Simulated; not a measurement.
**LuSe (Fm-3m): from the cell to its phonons**

Wanted: phonon frequencies of LuSe (Fm-3m) and what follows from them.

Main program and level: unnamed code; DFT PBEsol, scalar-relativistic, plane waves, PAW; PAW set soft_1.

This is a report of a sequence of runs, with most program output left out.

## 1. Starting point

It takes space group Fm-3m (No. 225, cubic). Conventional cell: a = 5.576 Å, b = 5.576 Å, c = 5.576 Å, α = 90.00°, β = 90.00°, γ = 90.00°. Lu has 6 Se at 2.79 Å nearest. Nearest to Se lie 6 Lu at 2.79 Å. Farther neighbours and most contacts between anions are not listed.

## 2. Bringing the structure to rest

The cell and atoms are relaxed, since residual forces and stress would shift the frequencies.

File input.yaml:

```yaml
crystal:
  lattice:
    - [0.0, 2.788, 2.788]
    - [2.788, 0.0, 2.788]
    - [2.788, 2.788, 0.0]
  atoms:
    - { symbol: Lu, position: [0.0, 0.0, 0.0] }
    - { symbol: Se, position: [0.5, 0.5, 0.5] }
kpoints:
  mp_grid: { grid: [14, 14, 14] }
hamiltonian:
  xc: pbesol
  pseudopotentials: { kind: paw, paw: { folder: soft_1 }, xc_functional: pbe }
scf:
  occupations: { method: gaussian, width: 0.1 }
output:
  forces: true
  stress: true
  eigenvalues: true
relax:
  adjacent_minimum: "off"
  f_tol: 0.005
  max_steps: 80
  cell: { stress_tol: 0.05 }
```

The run is started by

```
dft run input.yaml --threads 4 --pin off --max-ram 10240MiB --backend cpu --events-out ev --progress --plain --runs-dir out
```

Wall time 6.2 s (4 threads of Intel Xeon 6975P-C (Granite Rapids), shared host); peak memory 0.49 GiB.

Relaxation path:

| step | energy less that of the first step (eV) | largest force component (eV/Å) | pressure (GPa) | volume (Å³) |
| --- | --- | --- | --- | --- |
| 1 | 0.0000 | 0.0000 | -1.21 | 43.34 |
| 2 | 0.0008 | 0.0000 | 1.57 | 42.08 |
| 3 | -0.0023 | 0.0000 | -0.03 | 42.78 |
| 4* | -0.0022 | 0.0000 | -0.03 | 42.78 |

Relaxation steps marked * repeat the geometry before them on a plane-wave basis chosen anew for their cell, so energy and pressure can jump there. Relaxation step 2 was tried and not accepted.

Forces are held to the 48 operations that the run works with; a distortion that breaks them can't arise in this run.

| conventional cell, symmetrised | before | after | change |
| --- | --- | --- | --- |
| a (Å) | 5.576 | 5.552 | -0.4 % |
| b (Å) | 5.576 | 5.552 | -0.4 % |
| c (Å) | 5.576 | 5.552 | -0.4 % |
| volume (Å³/atom) | 21.67 | 21.39 | -1.3 % |

Final coordinates:

```
Lu Se
1.0
     0.00000    2.77599    2.77599
     2.77599    0.00000    2.77599
     2.77599    2.77599    0.00000
Lu Se
1 1
Direct
  0.00000 0.00000 0.00000
  0.50000 0.50000 0.50000
```

Numbers from this step:

```yaml
pressure: -0.03461 GPa
volume_per_atom: 21.39 Å³
gap_on_the_k_mesh: 0 eV
```

In this step the volume went from 21.67 to 21.39 Å³/atom.

## 3. Relaxing to small forces for the phonons

Phonons need a cell at rest on their own settings, so the relaxation is repeated with tight tolerances on forces and stress, using the mesh and the filling of the phonon run that follows.

input.yaml, the sections that differ from step 2:

```yaml
crystal:
  lattice:
    - [0.0, 2.7759878272, 2.7759878272]
    - [2.7759878272, 0.0, 2.7759878272]
    - [2.7759878272, 2.7759878272, 0.0]
  atoms:
    - { symbol: Lu, position: [0.0, 0.0, 0.0] }
    - { symbol: Se, position: [0.5, 0.5, 0.5] }
kpoints:
  mp_grid: { grid: [16, 16, 16] }
scf:
  occupations: { method: methfessel_paxton, width: 0.2 }
relax:
  adjacent_minimum: "off"
  f_tol: 0.001
  max_steps: 60
  cell: { stress_tol: 0.01 }
# hamiltonian, output: as in step 2
```

The job ended after 7 s (4 threads; peak memory 0.53 GiB; 25 s of CPU time).

Little changed from the start: no atom moved by 0.005 Å and no cell edge by 0.1 %.

Numbers from this step:

| Quantity | Value |
| --- | --- |
| pressure | -1.15e-4 GPa |
| volume per atom | 21.38 Å³ |

The forces vanish by symmetry and the pressure is 0.000 GPa, within the tolerances set. The cell now holds 21.38 Å³/atom.

## 4. Linear response at the zone centre

The zone centre comes first: it holds the modes that light can see, as far as symmetry allows. No field response is asked, since the mesh shows no gap.

input.yaml, the sections that differ from step 3:

```yaml
crystal:
  lattice:
    - [0.0, 2.7754349891, 2.7754349891]
    - [2.7754349891, 0.0, 2.7754349891]
    - [2.7754349891, 2.7754349891, 0.0]
  atoms:
    - { symbol: Lu, position: [0.0, 0.0, 0.0] }
    - { symbol: Se, position: [0.5, 0.5, 0.5] }
output:
  eigenvalues: true
phonons:
  method: dfpt
# kpoints, hamiltonian, scf: as in step 3
# relax: removed
```

Run time: 25 s. Hardware: 4 threads; peak memory 1.4 GiB; 88 s of CPU time.

Numbers from this step:

```
sum-rule residual before enforcement                    : 1.30e-4 eV/Å²
point group                                             : m-3m
highest optical mode at the zone centre (no LO-TO term) : 191.7 cm⁻¹
lowest optical zone-centre mode                         : 191.7 cm⁻¹
```

Patterns of degenerate modes are one choice out of their space. Modes at Γ, with each element's share of the kinetic energy:

| mode | frequency (cm⁻¹) | symmetry | Lu % | Se % |
| --- | --- | --- | --- | --- |
| 1 | 0.0 | acoustic | 69 | 31 |
| 2 | 0.0 | acoustic | 69 | 31 |
| 3 | 0.0 | acoustic | 69 | 31 |
| 4 | 191.7 | T1u | 31 | 69 |
| 5 | 191.7 | T1u | 31 | 69 |
| 6 | 191.7 | T1u | 31 | 69 |

Displacements in mode 4 (191.7 cm⁻¹), the largest set to 1:
```
Lu1  0.00 -0.21 -0.45
Se2  0.00  0.46  1.00
```

Before it was imposed, the acoustic sum rule was missed by 1.3e-4 eV/Å². Small misses are needed for a sound result but don't prove that mesh and cutoff are converged. The lowest optical mode is real, 192 cm⁻¹.

## 5. The dispersion

Stability and thermal properties need the whole zone. Linear response on a 4×4×4 q mesh gives force constants as far as a supercell of that size would.

Edit input.yaml of step 4 so:

```diff
@@ -19 +19,8 @@
   method: dfpt
+  qmesh: [4, 4, 4]
+  temperatures: { t_max: 1000, t_step: 50 }
+  qpath:
+    path:
+      - [[0.0, 0.0, 0.0], [0.5, 0.0, 0.5], [0.625, 0.25, 0.625]]
+      - [[0.375, 0.375, 0.75], [0.0, 0.0, 0.0], [0.5, 0.5, 0.5], [0.5, 0.25, 0.75], [0.5, 0.0, 0.5]]
+    npoints: 10
```

Wall time 19 min (4 threads); peak memory 7.1 GiB.

Numbers from this step:

```
sum-rule residual before enforcement                       : 4.78e-5 eV/Å²
lowest frequency on the path                               : 0 cm⁻¹
highest frequency on the path or at a solved wavevector    : 196.8 cm⁻¹
mean frequency                                             : 124.3 cm⁻¹
Debye temperature (second moment)                          : 260 K
logarithmic mean frequency                                 : 104.5 cm⁻¹
lowest mode on the q mesh (acoustic modes at Γ apart)      : 28.16 cm⁻¹
zero-point energy per atom                                 : 23.11 meV
heat capacity at 300 K                                     : 24.04 J/(mol atoms K)
vibrational entropy at 300 K                               : 42.63 J/(mol atoms K)
edges of the widest gap between branches, on path and mesh : 94.8, 175.2 cm⁻¹
```

Frequencies (cm⁻¹) solved at each irreducible wavevector; negative means imaginary. Frequencies by wavevector, by row:

| q in reciprocal lattice units | star | mode 1 | mode 2 | mode 3 | mode 4 | mode 5 | mode 6 |
| --- | --- | --- | --- | --- | --- | --- | --- |
| 0 0 0 | 1 | 0 | 0 | 0 | 191.7 | 191.7 | 191.7 |
| 0 0 0.25 | 8 | 64.5 | 64.5 | 76 | 187.2 | 187.2 | 187.7 |
| 0 0 -0.5 | 4 | 43.9 | 94.8 | 94.8 | 175.2 | 175.2 | 188.1 |
| 0 0.25 0.25 | 6 | 37 | 37 | 86.6 | 181.7 | 190.1 | 190.1 |
| 0 0.25 -0.5 | 24 | 40.6 | 71.5 | 71.8 | 186.8 | 187 | 191.1 |
| 0 0.25 -0.25 | 12 | 44.3 | 74.5 | 90.6 | 177.4 | 184.7 | 187.7 |
| 0 -0.5 -0.5 | 3 | 28.2 | 44.1 | 44.1 | 192.2 | 192.2 | 196.8 |
| 0.25 -0.5 -0.25 | 6 | 42.6 | 42.6 | 76.1 | 178.5 | 191.7 | 191.7 |

Interpolated from a 4×4×4 q mesh. Phonon branches along the path, in cm⁻¹:

| point | branch 1 | branch 2 | branch 3 | branch 4 | branch 5 | branch 6 |
| --- | --- | --- | --- | --- | --- | --- |
| Γ | 0 | 0 | 0 | 192 | 192 | 192 |
| halfway | 37 | 37 | 87 | 182 | 190 | 190 |
| X | 28 | 44 | 44 | 192 | 192 | 197 |
| halfway | 22 | 53 | 54 | 191 | 191 | 196 |
| U | 15 | 67 | 69 | 187 | 188 | 193 |
| jump to K | 15 | 67 | 69 | 187 | 188 | 193 |
| halfway | 45 | 82 | 82 | 181 | 184 | 189 |
| Γ | 0 | 0 | 0 | 192 | 192 | 192 |
| halfway | 64 | 64 | 76 | 187 | 187 | 188 |
| L | 44 | 95 | 95 | 175 | 175 | 188 |
| halfway | 45 | 66 | 88 | 180 | 186 | 190 |
| W | 43 | 43 | 76 | 178 | 192 | 192 |
| halfway | 20 | 56 | 61 | 187 | 192 | 195 |
| X | 28 | 44 | 44 | 192 | 192 | 197 |

The phonon density of states has structure finer than the step of the table below, so its rows give means over 10 cm⁻¹, whole bins alone (the curve runs from 1 to 197 cm⁻¹). Peaks (cm⁻¹: height): 85.0: 0.0694, 189.0: 0.359.

Tetrahedra on a 20×20×20 mesh, mean over bins of 2 cm-1. Interpolated from a 4×4×4 q mesh. Phonon density of states against wavenumber; means over each step:

| wavenumber (cm⁻¹) | phonon density of states (1/cm⁻¹/cell) |
| --- | --- |
| 10 | 3.3e-4 |
| 20 | 0.00807 |
| 30 | 0.0170 |
| 40 | 0.0310 |
| 50 | 0.0581 |
| 60 | 0.0503 |
| 70 | 0.0468 |
| 80 | 0.0532 |
| 90 | 0.0350 |
| 100 | 1.4e-4 |
| 110 | 0 |
| 120 | 0 |
| 130 | 0 |
| 140 | 0 |
| 150 | 0 |
| 160 | 0 |
| 170 | 2.3e-4 |
| 180 | 0.0939 |
| 190 | 0.202 |

Phonopy on the run's constants, 17x17x17 mesh, Gaussian sigma 2.0 cm-1. Interpolated from a 4×4×4 q mesh. The partial phonon density of states by wavenumber; read off at these points; values in 1/cm⁻¹/cell:

| wavenumber (cm⁻¹) | Lu | Se |
| --- | --- | --- |
| -10.0 | 0 | 0 |
| -5.0 | 5.7e-6 | 0 |
| 0.0 | 7.9e-5 | 3.9e-5 |
| 5.0 | 1.0e-5 | 2.9e-6 |
| 10.0 | 2.6e-4 | 1.2e-4 |
| 15.0 | 0.00190 | 6.8e-4 |
| 20.0 | 0.00593 | 0.00192 |
| 25.0 | 0.0126 | 0.00399 |
| 30.0 | 0.0113 | 0.00370 |
| 35.0 | 0.0174 | 0.00546 |
| 40.0 | 0.0218 | 0.00672 |
| 45.0 | 0.0385 | 0.0105 |
| 50.0 | 0.0460 | 0.0132 |
| 55.0 | 0.0432 | 0.0123 |
| 60.0 | 0.0399 | 0.00985 |
| 65.0 | 0.0385 | 0.00731 |
| 70.0 | 0.0405 | 0.00546 |
| 75.0 | 0.0467 | 0.00450 |
| 80.0 | 0.0456 | 0.00309 |
| 85.0 | 0.0558 | 0.00232 |
| 90.0 | 0.0350 | 8.6e-4 |
| 95.0 | 0.0076 | 8.0e-5 |
| 100.0 | 8.0e-5 | 0 |
| 105.0 | 0 | 0 |
| 110.0 | 0 | 0 |
| 115.0 | 0 | 0 |
| 120.0 | 0 | 0 |
| 125.0 | 0 | 0 |
| 130.0 | 0 | 0 |
| 135.0 | 0 | 0 |
| 140.0 | 0 | 0 |
| 145.0 | 0 | 0 |
| 150.0 | 0 | 0 |
| 155.0 | 0 | 0 |
| 160.0 | 0 | 0 |
| 165.0 | 0 | 0 |
| 170.0 | 0 | 9.4e-5 |
| 175.0 | 3.9e-4 | 0.0169 |
| 180.0 | 0.00535 | 0.102 |
| 185.0 | 0.0206 | 0.145 |
| 188.7 | 0.0535 | 0.222 |
| 190.0 | 0.0564 | 0.211 |
| 195.0 | 0.0108 | 0.0370 |
| 200.0 | 2.4e-4 | 8.4e-4 |
| 205.0 | 0 | 0 |

Second derivatives of the energy by pair, one row for each kind of neighbour of each atom listed. Each entry sums the pair over the periodic images of the supercell that the q mesh stands for, and in a polar crystal it holds the long-range dipole part too. Force constants by pair, by row:

| atom | neighbour | distance (Å) | third of the trace (eV/Å²) | along the pair's line (eV/Å²) |
| --- | --- | --- | --- | --- |
| Lu1 | itself | 0 | 5.892 | – |
| Lu1 | Se | 2.775 | -1.136 | -3.447 |
| Lu1 | Lu | 3.925 | 0.0925 | 0.3454 |
| Lu1 | Se | 4.807 | -0.0511 | -0.0953 |
| Lu1 | Lu | 5.551 | 0.2225 | 0.6966 |
| Lu1 | Se | 6.206 | -0.0223 | -0.0578 |
| Lu1 | Lu | 6.798 | -0.022 | -0.084 |
| Se2 | itself | 0 | 8.691 | – |
| Se2 | Lu | 2.775 | -1.136 | -3.447 |
| Se2 | Se | 3.925 | -0.0434 | -0.1771 |
| Se2 | Lu | 4.807 | -0.0511 | -0.0953 |
| Se2 | Se | 5.551 | -0.1157 | -0.4153 |
| Se2 | Lu | 6.206 | -0.0223 | -0.0578 |
| Se2 | Se | 6.798 | -0.0029 | -0.0051 |

Harmonic thermodynamic functions per atom, from the density of states. Interpolated from a 4×4×4 q mesh. Thermodynamic functions, by row:

| T (K) | F_vib (meV/atom) | S (J/mol-atom/K) | C_V (J/mol-atom/K) |
| --- | --- | --- | --- |
| 0 | 23.11 | 0 | 0 |
| 50 | 21.6 | 7.968 | 11.24 |
| 100 | 14.68 | 18.39 | 18.68 |
| 200 | -12.6 | 33.07 | 23 |
| 300 | -52.13 | 42.63 | 24.04 |
| 400 | -100.1 | 49.61 | 24.43 |
| 500 | -154.4 | 55.08 | 24.61 |
| 600 | -213.9 | 59.58 | 24.71 |
| 700 | -277.7 | 63.39 | 24.77 |
| 800 | -345.1 | 66.7 | 24.81 |
| 900 | -415.8 | 69.62 | 24.84 |
| 1000 | -489.4 | 72.24 | 24.86 |

Harmonic mean-square displacement, third of the trace. Interpolated from a 4×4×4 q mesh. Mean square displacements, by row:

| T (K) | Lu1 U_eq (Å²) | Se2 U_eq (Å²) |
| --- | --- | --- |
| 0 | 0.00153 | 0.00167 |
| 100 | 0.00456 | 0.00361 |
| 300 | 0.01307 | 0.00959 |
| 600 | 0.02603 | 0.01893 |

Symmetry leaves 8 wavevectors to solve. The lowest mode among them, the acoustic zeros apart, lies at q = (0, -0.5, -0.5) and is real, 28.2 cm⁻¹.

## 6. Another isotope

An isotope changes the mass and not the force constants, so no new electronic calculation is needed; the shifts show which modes move this element.

The same force constants with the mass of Se changed from 78.971 to 81.917 u (phonopy, no LO-TO term). Both lists are sorted by frequency; levels can cross, so a row need not hold one and the same mode. Modes under 3 cm⁻¹ are left out. Isotope shifts, by row:

| q | rank | natural mass (cm⁻¹) | changed mass (cm⁻¹) |
| --- | --- | --- | --- |
| 0 0 0 | 4 | 191.7 | 189.3 |
| 0 0 0 | 5 | 191.7 | 189.3 |
| 0 0 0 | 6 | 191.7 | 189.3 |
| 0 0 0.25 | 1 | 64.53 | 64.29 |
| 0 0 0.25 | 2 | 64.53 | 64.29 |
| 0 0 0.25 | 3 | 75.96 | 75.73 |
| 0 0 0.25 | 4 | 187.2 | 184.5 |
| 0 0 0.25 | 5 | 187.2 | 184.5 |
| 0 0 0.25 | 6 | 187.7 | 184.9 |
| 0 0 -0.5 | 1 | 43.91 | 43.91 |
| 0 0 -0.5 | 2 | 94.79 | 94.79 |
| 0 0 -0.5 | 3 | 94.79 | 94.79 |
| 0 0 -0.5 | 4 | 175.2 | 172.1 |
| 0 0 -0.5 | 5 | 175.2 | 172.1 |
| 0 0 -0.5 | 6 | 188.1 | 184.7 |
| 0 0.25 0.25 | 1 | 36.99 | 36.78 |
| 0 0.25 0.25 | 2 | 36.99 | 36.78 |
| 0 0.25 0.25 | 3 | 86.59 | 86.59 |
| 0 0.25 0.25 | 4 | 181.7 | 178.4 |
| 0 0.25 0.25 | 5 | 190.1 | 187.7 |
| 0 0.25 0.25 | 6 | 190.1 | 187.7 |

A mode of this element alone would shift by -1.81 %. The highest zone-centre frequency without the field goes from 191.7 to 189.3 cm⁻¹ (-1.2 %). The product of the frequency ratios over all optical modes at Γ is 0.963; the product rule, (m/m′)^(3k/2) (M′/M)^(3/2) with k = 1 such atoms and M the mass of the cell, gives 0.963.

## 7. Outcome

| Item | Value |
| --- | --- |
| space group after relaxation (within 0.01 Å) | Fm-3m |
| volume per atom | 21.4 Å³ |
| electronic character | no gap on this mesh |
| highest optical mode at the zone centre (no LO-TO term) | 192 cm⁻¹ |
| lowest optical zone-centre mode | 192 cm⁻¹ |
| lowest mode on the q mesh (acoustic modes at Γ apart) | 28.2 cm⁻¹ |
| highest frequency on the path or at a solved wavevector | 197 cm⁻¹ |
| zero-point energy per atom | 23.1 meV |
| heat capacity at 300 K | 24.0 J/(mol atoms K) |
| vibrational entropy at 300 K | 42.6 J/(mol atoms K) |
| Debye temperature (second moment) | 260 K |
| imaginary modes on the 4×4×4 q mesh | none |

What this shows: The structure is a minimum as far as tested: no mode is imaginary at the 8 irreducible wavevectors of the 4×4×4 mesh, and the softest away from the acoustic zeros lies at 28 cm⁻¹. The optical modes at Γ form one degenerate level at 192 cm⁻¹. The highest mode in this list at Γ, 191.7 cm⁻¹, has its largest share on Se (69 % of the kinetic energy). On the path and the mesh, the widest gap between branches runs from 95 to 175 cm⁻¹. With no gap, or one that is small against the smearing, the frequencies hang on the k mesh and the smearing, most of all near Kohn anomalies. The phonon runs are without spin polarisation, although the cell has an odd electron count. Spin-orbit coupling is left out, which can matter for the heavy elements here. The PAW files were made for PBE and serve the other functionals too. These are harmonic frequencies at zero temperature: anharmonic shifts, linewidths and thermal expansion are left out.

[Logs are printed without paths, hosts, clocks, repeated set-up lines and the standing remarks that a program may print on its own settings, such as how far it seeks lower states.]

[Hosts, paths, dates, database ids (printed as entryN), source tags and the programs' standing remarks are cut or masked in the printed files.]
